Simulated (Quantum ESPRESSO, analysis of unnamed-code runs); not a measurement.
# Force constant and deuterium shift of the O–H stretch of interstitial hydrogen in xenotime YPO₄

Acceptor-doped rare-earth phosphates can conduct protons, and infrared absorption is a direct way to find those protons. A line is assigned to hydrogen with confidence when it moves by the right amount on exchange for deuterium. For a positively charged interstitial H in xenotime, the zircon-type form of YPO₄, three things are wanted: the force constant behind the highest local mode, the mass that recoils against the hydrogen, and the position of the deuterium line. The first attempt below contains an error in one of the isotope estimates. It is left standing until a check exposes it, and is then corrected.

## From the crystal to two masses

For small displacements $u_i$ the forces are linear, and a vibration of angular frequency $\omega$ obeys

$$\omega^2 M_i u_i=\sum_j \Phi_{ij}u_j .$$

This is the harmonic approximation. The force constants $\Phi_{ij}$ come from the electronic energy at fixed nuclei, so they do not depend on the isotope.

Next, the crystal is reduced to the hydrogen, of mass $m$, and one effective counter-mass $\chi M$, joined by a spring $k$. Here $M$ is the mass of the neighbouring atom:

$$m\ddot x_1=-k(x_1-x_2),\qquad \chi M\ddot x_2=k(x_1-x_2).$$

Dividing each equation by its mass and subtracting gives an oscillator equation for $x_1-x_2$, with

$$\omega^2=k\left(\frac1m+\frac1{\chi M}\right)=\frac{k}{\mu},\qquad \mu=\frac{m\,\chi M}{m+\chi M}.$$

Adding the two equations shows that $m x_1=-\chi M x_2$ in the vibration. The hydrogen's share of the squared mass-weighted amplitude is therefore

$$p=\frac{m x_1^2}{m x_1^2+\chi M x_2^2}=\frac{\chi M}{m+\chi M},\qquad\text{so}\qquad \chi M=\frac{p\,m}{1-p}.$$

The last approximation keeps $\chi M$ fixed when the isotope changes. With $k$ also fixed,

$$\tilde\nu_2=\tilde\nu_1\sqrt{\frac{1/m_2+1/\chi M}{1/m_1+1/\chi M}} .$$

The share has a meaning beyond the two-mass picture. With normalised amplitudes $e_i\propto\sqrt{M_i}\,u_i$, the full crystal has $\omega^2=\sum_{ij}e_i\Phi_{ij}e_j/\sqrt{M_iM_j}$. This expression is stationary against changes of $e_i$, so only the explicit masses count in its derivative:

$$\frac{\partial\omega^2}{\partial m}=-\frac{1}{m}\sum_{i\in\mathrm H}e_i\sum_j\frac{\Phi_{ij}}{\sqrt{M_iM_j}}e_j=-\frac{p\,\omega^2}{m},\qquad \frac{d\ln\omega}{d\ln m}=-\frac p2 .$$

## The numbers

| quantity | symbol | value | unit | origin |
| --- | --- | --- | --- | --- |
| local mode | $\tilde\nu_1$ | 2385.2 | cm⁻¹ | computed [1] |
| highest mode carried mainly by host atoms among the displaced ones | $\tilde\nu_h$ | 846.7 | cm⁻¹ | computed [1] |
| share of the squared mass-weighted amplitude on the H atom | $p$ | 0.931 | – | computed [1] |
| its mass in the calculation | $m_1$ | 1.0080 | u | tabulated atomic mass |
| mass of the new isotope | $m_2$ | 2.0141 | u | tabulated isotope mass |
| mass of a nearest neighbour, O (1 within 12 % of the shortest distance) | $M$ | 16 | u | tabulated atomic mass |
| shortest distance to a neighbour | $d$ | 1.056 | Å | computed [2] |

[1] Computed: Quantum ESPRESSO 7.5, plane-wave DFT, LDA-PW92, JTH 2.0 LDA potentials; harmonic modes of the atoms near the defect from central differences of forces, the other atoms held.

[2] Computed: Quantum ESPRESSO 7.5, plane-wave DFT, LDA-PW92, JTH 2.0 LDA potentials; relaxation of all atoms of a defect supercell at fixed charge in a uniform background.

Constants: $u$ = 1.6605×10⁻²⁷ kg; $c$ = 2.9979×10⁸ m/s.

The relaxed hydrogen has a single close oxygen neighbour, but this is not an ordinary hydroxyl group. A bond of 1.056 Å is long for one and a stretch of 2385.2 cm⁻¹ is low, which together point to a strong hydrogen bond towards a second oxygen atom. The estimates below nevertheless treat the well as parabolic. The counter-mass follows from the share:

$$\chi M=\frac{0.931\times1.0080\ \mathrm u}{1-0.931}=13.6\ \mathrm u,\qquad \chi=\frac{13.6}{16.00}=0.850 .$$

The reduced mass is

$$\mu=\frac{1.0080\times13.6}{1.0080+13.6}\ \mathrm u=0.9384\ \mathrm u=1.558\times10^{-27}\ \mathrm{kg}.$$

With $\omega=2\pi c\tilde\nu_1$ and a factor of 100 to turn cm⁻¹ into m⁻¹, the force constant is

$$k=\mu\,(2\pi c\tilde\nu_1)^2=1.558\times10^{-27}\ \mathrm{kg}\times\left(1.884\times10^{11}\times2385.2\ \mathrm{s^{-1}}\right)^2=315\ \mathrm{N/m}.$$

For deuterium, with the sums under the root left unrounded,

$$\tilde\nu_2=2385.2\ \mathrm{cm^{-1}}\times\sqrt{\frac{1/2.0141+1/13.6}{1/1.0080+1/13.6}}=1744.5\ \mathrm{cm^{-1}}.$$

Two simple cases show how much the recoil matters. In a rigid cage, $\chi\to\infty$, the counter-mass drops out and only the ratio of the isotope masses remains:

$$\tilde\nu_2^{(0)}=2385.2\ \mathrm{cm^{-1}}\times\frac{1.0080}{2.0141}=1193.7\ \mathrm{cm^{-1}}.$$

## A shift no spring allows

This value lies about 550 cm⁻¹ below the previous one, although the hydrogen carries 93 % of the mode and recoil should be a small correction. The slope derived above settles the matter. Since $p$ cannot exceed one, $\ln(\tilde\nu_1/\tilde\nu_2)$ cannot exceed $\tfrac12\ln(m_2/m_1)$. The rigid-cage value gives $\ln(m_2/m_1)$, twice the limit on this logarithmic scale.

The fault is a lost square root. In a rigid cage $\omega^2=k/m$, so it is the square of the wavenumber that scales as $1/m$. Halving the wavenumber while doubling the mass would have halved the force constant, which the isotope cannot change. The correct limit is

$$\tilde\nu_2^{(0)}=2385.2\ \mathrm{cm^{-1}}\times\sqrt{\frac{1.0080}{2.0141}}=1687.4\ \mathrm{cm^{-1}}.$$

The other simple case, a free O–H molecule with $\chi=1$, gives

$$\tilde\nu_2^{(1)}=2385.2\ \mathrm{cm^{-1}}\times\sqrt{\frac{1.0080\times(2.0141+16.00)}{2.0141\times(1.0080+16.00)}}=1736.6\ \mathrm{cm^{-1}}.$$

The ratio of the two lines, with the counter-mass from the share, is $2385.2/1744.5=1.367$.

| step | symbol | value | unit |
| --- | --- | --- | --- |
| effective counter-mass from the share | $\chi M$ | 13.6 | u |
| in units of one neighbour's mass | $\chi$ | 0.850 | – |
| reduced mass | $\mu$ | 0.9384 | u |
| force constant | $k$ | 315 | N/m |
| new isotope, counter-mass from the share | $\tilde\nu_2$ | 1744.5 | cm⁻¹ |
| rigid cage | $\tilde\nu_2^{(0)}$ | 1687.4 | cm⁻¹ |
| free diatomic | $\tilde\nu_2^{(1)}$ | 1736.6 | cm⁻¹ |
| ratio of the two lines | $\tilde\nu_1/\tilde\nu_2$ | 1.367 | – |

## What the full dynamical matrix says

| quantity | by hand | reference | unit | hand value less reference |
| --- | --- | --- | --- | --- |
| counter-mass from the share against the dynamical matrix with the new mass | 1744.5 | 1746.0 (a) | cm⁻¹ | −1.5 |
| rigid cage against the dynamical matrix with the new mass | 1687.4 | 1746.0 (a) | cm⁻¹ | −59 |
| free diatomic against the dynamical matrix with the new mass | 1736.6 | 1746.0 (a) | cm⁻¹ | −9.4 |

(a) Full calculation, as in [1].

The reference is a computed value: the dynamical matrix of the displaced atoms, solved again with the deuterium mass. Only the hydrogen, two oxygen atoms and one phosphorus atom were displaced, so the matrix is full for this small cluster and not for the crystal. It uses the same force constants as the estimates. The comparison therefore tests only the treatment of the masses, and cannot show whether the well is parabolic.

The rigid cage falls 59 cm⁻¹ short because it omits the recoil. A free O–H pair, which needs no knowledge of the computed share, reduces the miss to 9.4 cm⁻¹. The share brings it down to 1.5 cm⁻¹, but this close hit is partly built in: $p$ fixes the exact initial slope of the line with mass, and it is taken from the same calculation.

The remaining miss exceeds the effect of rounding $p$, which is about half a wavenumber. Its sign can be argued by tying the oxygen to the lattice with a spring $M\Omega^2$. The sum of the two equations of motion then gives

$$m x_1=-M\left(1-\frac{\Omega^2}{\omega^2}\right)x_2 ,$$

and inserting this in $p/(1-p)=m x_1^2/(M x_2^2)=\chi M/m$ yields

$$\chi=\left(1-\frac{\Omega^2}{\omega^2}\right)^2 .$$

The tie to the lattice thus makes the effective counter-mass lighter than one oxygen atom. In the full calculation it accounts for about half of the reduction; the other half arises because a phosphorus and a second oxygen atom also move slightly. For deuterium $\omega$ is lower, so $\chi$ falls further. The line then drops less than a fixed counter-mass predicts, and the estimate lies below the reference, as found.

Within this harmonic model, then, and for the one proton position that was relaxed, the force constant is 315 N/m, the recoiling mass is 13.6 u, and the deuterium line comes out at 1746 cm⁻¹. These values do not predict a measured spectrum. In a strong hydrogen bond the well can be far from parabolic, and its shape was not computed, so the error of both lines is unknown and may be large. The local density approximation adds to the doubt: it tends to make hydrogen bonds too strong, which weakens the O–H bond and lowers its stretch. Since $k\propto\tilde\nu_1^2$, a small relative error in the harmonic line is doubled in the force constant. Anharmonicity usually lowers the hydrogen line more than the deuterium line, which would bring the measured ratio below 1.367, but a harmonic calculation cannot say how far. A measured line should therefore not be accepted or rejected as this proton on the strength of 1.367 alone.

## Where the formula holds

- **Coupling:** The local mode must stay well above the host vibrations it couples to. The deuterium line is still about twice as high as the highest host-like mode of the displaced cluster. The crystal's own vibrations can reach higher than that mode, because most of the phosphate group's surroundings were held still. They were not computed, so the true separation may be smaller. For a heavier impurity or a softer bond the modes mix, and the full dynamical matrix must replace the two masses.
- **Temperature:** At room temperature both harmonic quanta are roughly ten times the thermal energy, so the stretch stays in its ground state unless the true well has much closer levels. Warming acts through anharmonic coupling to softer modes, which shifts and broadens the line. Once protons hop rapidly between oxygen atoms, a fixed spring no longer describes them.
- **Hydrogen bonding:** The motion must remain within one nearly parabolic well. In a short, strong hydrogen bond the well flattens or becomes double, and the vibrational levels must be found from the whole potential for each isotope. The long O–H bond and low stretch suggest that this proton is in or near that case. Its potential was not mapped, so the condition remains untested here.
- **Doping and size:** The force constant is meant for an isolated proton in bulk xenotime, but it was computed for a proton repeated in every supercell, and larger supercells were left out. The relaxation also gave a warning of negative charge density, whose effect on the structure was not tested. A nearby acceptor changes it, close protons couple their vibrations, and in very small grains surface hydroxyl groups add lines of their own.

Measured cost of this study's runs, whether or not they are used above (Quantum ESPRESSO's pw.x, LDA), all on 4 MPI ranks of Arm Neoverse N1, shared host:

| run | formula | atoms | charge | k-mesh | cutoff | runs | wall time |
| --- | --- | --- | --- | --- | --- | --- | --- |
| cell relaxation | YPO4 | 12 | 0 | 5×5×5 | 489.8 eV | 1 | 4.6 min |
| relaxation of atoms | Y8P8HO32 | 49 | +1 | – | 544.2 eV | 1 | 15 min |
| SCF | Y8P8HO32 | 49 | +1 | – | 544.2 eV | 24 | 22 to 28 s each |

[Starting structures of one or more of these runs were taken from the Materials Project.]
